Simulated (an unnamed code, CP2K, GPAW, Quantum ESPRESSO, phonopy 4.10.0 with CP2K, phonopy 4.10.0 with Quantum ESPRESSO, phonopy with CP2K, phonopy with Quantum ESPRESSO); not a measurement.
# NaCl (Fm-3m): frozen phonons in the unit cell

Aim: the zone-centre modes of NaCl (Fm-3m) from the forces on displaced atoms, in more than one program.

Main program and level: unnamed code; DFT PBEsol, scalar-relativistic, plane waves, PAW (first level).

Most raw output is cut from this account.

The database entry behind the starting cell differs from later determinations by our own check (an axis about 0.4 % short against later determinations), so it need not match the best structure at ambient conditions.

## (1) Set-up

It takes space group Fm-3m (No. 225, cubic). Conventional cell: a = 5.620 Å, b = 5.620 Å, c = 5.620 Å, α = 90.00°, β = 90.00°, γ = 90.00°. Nearest to Na lie 6 Cl at 2.81 Å. Cl has 6 Na at 2.81 Å nearest. Farther neighbours and most contacts between anions are not listed.

Structure file:

```cif
data_structure
_symmetry_space_group_name_H-M 'Fm-3m'
_symmetry_Int_Tables_number 225
_cell_length_a 5.6200
_cell_length_b 5.6200
_cell_length_c 5.6200
_cell_angle_alpha 90.000
_cell_angle_beta 90.000
_cell_angle_gamma 90.000
_cell_volume 177.50
loop_
_atom_site_label
_atom_site_type_symbol
_atom_site_symmetry_multiplicity
_atom_site_Wyckoff_symbol
_atom_site_fract_x
_atom_site_fract_y
_atom_site_fract_z
_atom_site_occupancy
Na1 Na 4 a 0.00000 0.00000 0.00000 1
Cl1 Cl 4 b 0.00000 0.50000 0.00000 1
```

## (2) A first look

A cheap run with smearing and empty bands tells whether the crystal has a gap, which sets the smearing width and the k meshes later on.

Contents of input.yaml:

```yaml
crystal:
  lattice:
    - [-2.81, 0.0, 2.81]
    - [0.0, 2.81, 2.81]
    - [-2.81, 2.81, 0.0]
  atoms:
    - { symbol: Na, position: [0.0, 0.0, 0.0] }
    - { symbol: Cl, position: [0.5, 0.5, 0.5] }
kpoints:
  mp_grid: { grid: [6, 6, 6] }
hamiltonian:
  xc: pbesol
scf:
  occupations: { method: gaussian, width: 0.1 }
output:
  forces: true
  stress: true
  eigenvalues: true
```

The run is started by

```sh
$ dft run input.yaml --threads 2 --pin off --max-ram 5120MiB --backend cpu --events-out ev --progress --plain --runs-dir out
```

It took 0.26 s on 2 threads of Intel Xeon 6975P-C (Granite Rapids), shared host; peak memory 0.33 GiB; 0.42 s of CPU time.

Worked out from the results:

* pressure: -0.2418 GPa
* gap on the k-mesh: 4.975 eV
* volume per atom: 22.19 Å³

A gap of 5.0 eV opens on this mesh, so the crystal is taken as an insulator; the start stands at -0.24 GPa.

## (3) Relaxing the cell and atoms

Harmonic phonons need atoms free of forces, and the cell at zero pressure is wanted, so the reference level first brings cell and atoms to rest.

input.yaml, the sections that differ from step 2:

```yaml
scf:
  occupations: { method: gaussian, width: 0.02 }
output:
  forces: true
  stress: true
  eigenvalues: true
  write_density: true
  write_potential: true
  elf: true
  volumetric_format: npy
relax:
  adjacent_minimum: "off"
  f_tol: 0.005
  max_steps: 80
  cell: { stress_tol: 0.05 }
# crystal, kpoints, hamiltonian: as in step 2
```

Elapsed: 0.91 s, on 2 threads; peak memory 0.34 GiB.

Step by step:

```csv
step,energy less that of the first step (eV),largest force component (eV/Å),pressure (GPa),volume (Å³)
1,0.0000,0.0000,-0.24,44.38
2,-0.0003,0.0000,-0.08,44.10
3,-0.0003,0.0000,0.00,43.95
4*,-0.0003,0.0000,0.00,43.95
```

Relaxation steps marked * repeat the geometry before them on a plane-wave basis chosen anew for their cell, so energy and pressure can jump there.

The run keeps the 48 symmetry operations that it works with, so distortions that break them were not tested.

```
conventional cell, symmetrised  before  after  change
                         a (Å)   5.620  5.602  -0.3 %
                         b (Å)   5.620  5.602  -0.3 %
                         c (Å)   5.620  5.602  -0.3 %
              volume (Å³/atom)   22.19  21.97  -1.0 %
```

The relaxed structure:

```xyz
2
Lattice="-2.8010 0.0000 2.8010 0.0000 2.8010 2.8010 -2.8010 2.8010 0.0000" Properties=species:S:1:pos:R:3 pbc="T T T"
Na    0.0000    0.0000    0.0000
Cl   -2.8010    2.8010    2.8010
```

Worked out from the results:

- pressure: 0.002032 GPa
- gap on the k-mesh: 5.011 eV
- volume per atom: 21.97 Å³

## (4) Tight relaxation

Linear response wants forces and stress near zero, so the relaxation is tightened. Mesh or smearing change with it, which can move the cell a little.

input.yaml, the sections that differ from step 3:

```yaml
crystal:
  lattice:
    - [-2.8009754451, 0.0, 2.8009754451]
    - [0.0, 2.8009754451, 2.8009754451]
    - [-2.8009754451, 2.8009754451, 0.0]
  atoms:
    - { symbol: Na, position: [0.0, 0.0, 0.0] }
    - { symbol: Cl, position: [0.5, 0.5, 0.5] }
kpoints:
  mp_grid: { grid: [8, 8, 8] }
scf:
  occupations: { method: fixed }
relax:
  adjacent_minimum: "off"
  f_tol: 0.001
  max_steps: 60
  cell: { stress_tol: 0.01 }
# hamiltonian, output: as in step 3
```

The job ended after 0.75 s (2 threads; peak memory 0.33 GiB; 1.3 s of CPU time).

Little changed from the start: no atom moved by 0.005 Å and no cell edge by 0.1 %.

Worked out from the results:

```
pressure : 0.001450 GPa
```

The pressure is down to 0.001 GPa, small enough for phonons.

## (5) Reference phonons by linear response

Linear response needs no supercell and no finite shift, so it serves as the reference. The response to a field is asked too, for the Born charges and infrared strengths.

input.yaml, the sections that differ from step 4:

```yaml
output:
  eigenvalues: true
phonons:
  method: dfpt
  dielectric: true
  rigid_motions: translations
# crystal, kpoints, hamiltonian, scf: as in step 4
# relax: removed
```

Run time: 3.8 s. Hardware: 2 threads; peak memory 0.45 GiB.

Worked out from the results:

* sum-rule residual before enforcement: 3.77e-4 eV/Å²
* miss of the charge sum rule: 1.90e-5 e
* highest optical zone-centre mode (no LO-TO term): 166.4 cm⁻¹
* lowest optical zone-centre mode: 166.4 cm⁻¹
* mean high-frequency dielectric constant: 2.566
* largest Born charge in size (third of the trace): 1.092 e
* mean static dielectric constant: 6.024
* highest mode moved by the LO-TO term: 254.9 cm⁻¹

No LO-TO term; unit eigenvectors of the mass-weighted matrix. The modes at Γ (shares of kinetic energy by element, %):

```csv
mode,frequency (cm⁻¹),symmetry,Na %,Cl %
1,0.0,T1u,39,61
2,0.0,T1u,39,61
3,0.0,T1u,39,61
4,166.4,T1u,61,39
5,166.4,T1u,61,39
6,166.4,T1u,61,39
```

Displacements in mode 4 (166.4 cm⁻¹), the largest set to 1:
```
Na1  0.00 -0.76  1.00
Cl2  0.00  0.49 -0.65
```

Transverse modes. Infrared lines, with heights relative to the strongest:

| position (cm⁻¹) | label | IR intensity ((D/Å)²/amu), degenerate modes summed, relative |
| --- | --- | --- |
| 166 | T1u | 100 |

The lowest optical mode at Γ lies at 166 cm⁻¹.

## (6) Forces on displaced atoms, Quantum ESPRESSO PBEsol

At the zone centre all cells move alike, so single atoms of the unit cell are moved, by 0.01 Å along the few directions that symmetry leaves unlike. Plane waves with GBRV ultrasoft potentials: the basis doesn't move with the atoms and converges with the cutoff.

This step: DFT PBEsol, plane waves, GBRV ultrasoft pseudopotentials (Quantum ESPRESSO 7.5).

Contents of forces.py:

```python
import os
import numpy as np
from ase.io import read, write
from ase.calculators.espresso import Espresso, EspressoProfile
from glob import glob

def calculator(label):
    return Espresso(profile=EspressoProfile(command='mpirun -n 2 pw.x -nk 2', pseudo_dir=os.path.abspath('pseudo')), directory=label,
                    pseudopotentials={'Na': 'Na.upf', 'Cl': 'Cl.upf'}, kpts=(8, 8, 8),
                    input_data=dict(ecutwfc=45.0, ecutrho=270.0, occupations='smearing', smearing='gaussian', degauss=0.002, conv_thr=1e-10,
                                    mixing_beta=0.7, electron_maxstep=200, tprnfor=True, tstress=False))

forces = []
for name in sorted(glob('POSCAR-*')):
    atoms = read(name, format='vasp')
    atoms.calc = calculator(name.replace('POSCAR', 'disp'))
    forces.append(atoms.get_forces())
    print(name, 'energy', round(atoms.get_potential_energy(), 6), 'eV  largest force', round(float(abs(forces[-1]).max()), 5), 'eV/A', flush=True)
np.save('forces.npy', np.array(forces))
```

Contents of POSCAR:

```
Na Cl
 1.0000000000000000
    -2.8009754451000002    0.0000000000000000    2.8009754451000002
     0.0000000000000000    2.8009754451000002    2.8009754451000002
    -2.8009754451000002    2.8009754451000002    0.0000000000000000
 Na  Cl 
   1   1
Direct
 -0.0000000000000000  0.0000000000000000 -0.0000000000000000
  0.4999999999999999  0.4999999999999999  0.4999999999999999
```

Contents of displace.py:

```python
import phonopy
from phonopy.interface.calculator import read_crystal_structure, write_supercells_with_displacements

cell, info = read_crystal_structure('POSCAR', interface_mode='vasp')
ph = phonopy.Phonopy(cell, supercell_matrix=[1, 1, 1], primitive_matrix='P')
ph.generate_displacements(distance=0.01)
write_supercells_with_displacements('vasp', ph.supercell, ph.supercells_with_displacements)
ph.save('phonopy_disp.yaml')
print(len(ph.supercells_with_displacements), 'displaced supercells of', len(ph.supercell), 'atoms')
```

The run is started by

```sh
$ python displace.py
$ python forces.py
```

The largest force component is 0.010 eV/Å.

## (7) From forces to phonons, Quantum ESPRESSO PBEsol

Forces over shifts give the constants, symmetry fills in the rest, and the drift of the forces is removed so that the acoustic modes vanish at Γ.

Contents of phonons.py:

```python
import numpy as np
import phonopy

ph = phonopy.load('phonopy_disp.yaml', produce_fc=False, is_nac=False)
f = np.load('forces.npy')
ph.forces = f - f.mean(axis=1, keepdims=True)
ph.produce_force_constants()
ph.symmetrize_force_constants()
ph.run_qpoints([[0, 0, 0]])
print('THz', np.round(ph.qpoints.frequencies[0], 3))
ph.set_irreps([0, 0, 0], degeneracy_tolerance=0.05)
ph.show_irreps()
```

The run is started by

```sh
$ python phonons.py
```

Worked out from the results:

```
highest optical zone-centre mode (no LO-TO term) : 168.7 cm⁻¹
lowest optical zone-centre mode                  : 168.7 cm⁻¹
```

No LO-TO term; unit eigenvectors of the mass-weighted matrix. Modes at Γ, with each element's share of the kinetic energy:

| mode | frequency (cm⁻¹) | symmetry | Na % | Cl % |
| --- | --- | --- | --- | --- |
| 1 | 0.0 | T1u | 39 | 61 |
| 2 | 0.0 | T1u | 39 | 61 |
| 3 | 0.0 | T1u | 39 | 61 |
| 4 | 168.7 | T1u | 61 | 39 |
| 5 | 168.7 | T1u | 61 | 39 |
| 6 | 168.7 | T1u | 61 | 39 |

The highest optical mode goes from 166.4 cm⁻¹ in the first level to 168.7 cm⁻¹ in the same cell.

## (8) Side by side: unnamed-code PBEsol and Quantum ESPRESSO PBEsol GBRV ultrasoft 45

Modes are matched by rank at each shared wavevector, so modes of unlike symmetry can be paired where their order differs.

Numbers from this step:

```yaml
root_mean_square_difference: 2.3 cm⁻¹
largest_difference: 2.3 cm⁻¹
```

Mode numbers are those of the first run; the acoustic modes at Γ are left out. Frequencies side by side, by row:

```
q (reciprocal lattice)  mode  unnamed PBEsol (cm⁻¹)  Quantum ESPRESSO PBEsol GBRV ultrasoft 45 (cm⁻¹)
                 0 0 0     4                 166.4                                             168.7
                 0 0 0     5                 166.4                                             168.7
                 0 0 0     6                 166.4                                             168.7
```

The largest difference on the solved modes is 2.3 cm⁻¹, 1.4 % of the first level's highest frequency.

## (9) Forces on displaced atoms, GPAW LDA dzp

Atomic orbitals (dzp) on a grid make a smaller and less complete basis than plane waves.

This step: DFT LDA, scalar-relativistic, numerical atomic orbitals (dzp), GPAW PAW setups (GPAW 26.7.0).

Contents of forces.py:

```python
import os
import numpy as np
from ase.io import read, write
from gpaw import GPAW, FermiDirac
from glob import glob
from ase.parallel import parprint, world

def calculator(label):
    return GPAW(mode='lcao', basis='dzp', h=0.14, xc='LDA', kpts={'size': (8, 8, 8), 'gamma': True},
                occupations=FermiDirac(0.01), convergence={'density': 1e-7}, maxiter=200, txt=label + '.txt')

forces = []
for name in sorted(glob('POSCAR-*')):
    atoms = read(name, format='vasp')
    atoms.calc = calculator(name.replace('POSCAR', 'disp'))
    forces.append(atoms.get_forces())
    parprint(name, 'energy', round(atoms.get_potential_energy(), 6), 'eV  largest force', round(float(abs(forces[-1]).max()), 5), 'eV/A', flush=True)
if world.rank == 0:
    np.save('forces.npy', np.array(forces))
```

POSCAR is that of step 6.

displace.py is that of step 6.

The run is started by

```sh
$ python displace.py
$ mpirun -n 2 gpaw python forces.py
```

Hardware: 2 MPI ranks.

The run was cut off at its time limit.

The time allotted to this level ran out, so this level gives no phonons.

## (10) Forces on displaced atoms, CP2K GFN1-xTB

Extended tight binding keeps a minimal basis and fitted matrix elements, to save cost against DFT; its parameters were fitted to molecules.

This step: GFN1-xTB tight binding, periodic (CP2K 2026.2).

Contents of forces.py:

```python
import os
import numpy as np
from ase.io import read, write
from ase.calculators.cp2k import CP2K
from glob import glob

INP = '''&FORCE_EVAL
 &DFT
  &QS
   METHOD xTB
   EPS_DEFAULT 1E-12
   &XTB
    GFN_TYPE 1
    DO_EWALD T
    CHECK_ATOMIC_CHARGES F
   &END
  &END
  &POISSON
   &EWALD
    EWALD_TYPE SPME
    ALPHA 1.0
    GMAX 75
   &END
  &END
  &KPOINTS
   SCHEME MONKHORST-PACK 8 8 8
   GAMMA_CENTERED T
  &END
  &SCF
   EPS_SCF 1E-6
   SCF_GUESS ATOMIC
   ADDED_MOS 8
   &DIAGONALIZATION
   &END
   &MIXING
    METHOD BROYDEN_MIXING
    ALPHA 0.2
    NBUFFER 10
   &END
   &SMEAR
    METHOD FERMI_DIRAC
    ELECTRONIC_TEMPERATURE 300
   &END
  &END
 &END
&END'''

def calculator(label):
    return CP2K(command='mpirun -n 2 cp2k.psmp -s', label=label, xc=None, basis_set=None, basis_set_file=None, potential_file=None,
                pseudo_potential=None, cutoff=None, max_scf=200, poisson_solver=None, stress_tensor=False, print_level='MEDIUM', inp=INP)

forces = []
for name in sorted(glob('POSCAR-*')):
    atoms = read(name, format='vasp')
    atoms.calc = calculator(name.replace('POSCAR', 'disp'))
    forces.append(atoms.get_forces())
    print(name, 'energy', round(atoms.get_potential_energy(), 6), 'eV  largest force', round(float(abs(forces[-1]).max()), 5), 'eV/A', flush=True)
    atoms.calc.close()
np.save('forces.npy', np.array(forces))
```

POSCAR is that of step 9.

displace.py, as its differences from that of step 9:

```diff
@@ -5,3 +5,3 @@
 ph = phonopy.Phonopy(cell, supercell_matrix=[1, 1, 1], primitive_matrix='P')
-ph.generate_displacements(distance=0.01)
+ph.generate_displacements(distance=0.03)
 write_supercells_with_displacements('vasp', ph.supercell, ph.supercells_with_displacements)
```

The run is started by

```sh
$ python displace.py
$ python forces.py
```

Worked out from the results:

```yaml
net_force_left_over_by_displaced_cell: 0, 0 eV/Å
```

The largest force component is 0.016 eV/Å.

## (11) From forces to phonons, CP2K GFN1-xTB

phonons.py is that of step 7.

The run is started by

```sh
$ python phonons.py
```

Worked out from the results:

* highest optical zone-centre mode (no LO-TO term): 122.8 cm⁻¹
* lowest optical zone-centre mode: 122.8 cm⁻¹

No LO-TO term; unit eigenvectors of the mass-weighted matrix. Modes at Γ, with each element's share of the kinetic energy:

```csv
mode,frequency (cm⁻¹),symmetry,Na %,Cl %
1,0.0,T1u,39,61
2,0.0,T1u,39,61
3,0.0,T1u,39,61
4,122.9,T1u,61,39
5,122.9,T1u,61,39
6,122.9,T1u,61,39
```

The highest optical mode goes from 166 cm⁻¹ in the first level to 123 cm⁻¹ in the same cell, which was relaxed with PBEsol and not with GFN1-xTB.

## (12) Side by side: unnamed-code PBEsol and CP2K GFN1-xTB

Numbers from this step:

| Quantity | Value |
| --- | --- |
| root-mean-square difference | 43.5 cm⁻¹ |
| largest difference | 43.5 cm⁻¹ |

Optical modes, paired by symmetry label. Frequencies side by side, by row:

| q (reciprocal lattice) | mode | unnamed-code PBEsol (cm⁻¹) | CP2K GFN1-xTB (cm⁻¹) |
| --- | --- | --- | --- |
| 0 0 0 | 4 | 166.4 | 122.9 |
| 0 0 0 | 5 | 166.4 | 122.9 |
| 0 0 0 | 6 | 166.4 | 122.9 |

The largest difference on the solved modes is 43.5 cm⁻¹, 26 % of the first level's highest frequency, on a mode that goes from 166 to 123 cm⁻¹.

## (13) The ladder

Results are set side by side.

Optical modes at the zone centre, no LO-TO term. Levels:

```
                                    level  volume (Å³/atom)  highest (cm⁻¹)  median (cm⁻¹)  lowest optical (cm⁻¹)  imaginary modes  CPU time (s)
                           unnamed PBEsol             21.98           166.4          166.4                  166.4                0           7.1
Quantum ESPRESSO PBEsol GBRV ultrasoft 45             21.98           168.7          168.7                  168.7                0             –
                            CP2K GFN1-xTB             21.98           122.8          122.8                  122.8                0             –
```

The highest mode spans 122.8 to 168.7 cm⁻¹ over the rows.

## (14) Summary of results

```json
{"space group after relaxation": "Fm-3m", "volume per atom": "22.0 Å³", "gap on the k-mesh": "5.01 eV", "highest and lowest optical mode, unnamed-code PBEsol": "166 and 166 cm⁻¹", "highest and lowest optical mode, Quantum ESPRESSO PBEsol GBRV ultrasoft 45": "169 and 169 cm⁻¹", "highest and lowest optical mode, CP2K GFN1-xTB": "123 and 123 cm⁻¹", "highest optical zone-centre mode (no LO-TO term) (first level)": "166.4 cm⁻¹"}
```

With unnamed-code PBEsol the optical modes of NaCl at the zone centre lie at 166 cm⁻¹, so it is stable at Γ. Without the LO-TO term the highest polar mode is the transverse one. In the first level's cell, Quantum ESPRESSO PBEsol GBRV ultrasoft 45 misses unnamed-code PBEsol by 1.4 %, and CP2K GFN1-xTB, the farthest, misses it by 26 % of its highest frequency (root mean square). Quantum ESPRESSO PBEsol GBRV ultrasoft 45 and CP2K GFN1-xTB stand 28 % apart by the same measure. Where modes are paired by rank, a crossing of modes can hide larger changes than these shares show. No phonons were obtained from GPAW LDA dzp. No row of the table has an imaginary mode at the zone centre; other wavevectors were not solved. No LO-TO term was added to the displaced-cell results, so polar modes near Γ lack their splitting. Fitted and semiempirical models are trusted only near the systems that they were fitted to. These are harmonic frequencies at zero temperature: anharmonic shifts and linewidths and thermal expansion are left out.

[Host names and launcher messages were left out of these logs when they were recorded.]

[Logs are printed without paths, hosts, clocks, repeated set-up lines and the standing remarks that a program may print on its own settings, such as how far it seeks lower states.]

[Hosts, paths, dates, database ids (printed as entryN), source tags and the programs' standing remarks are cut or masked in the printed files.]
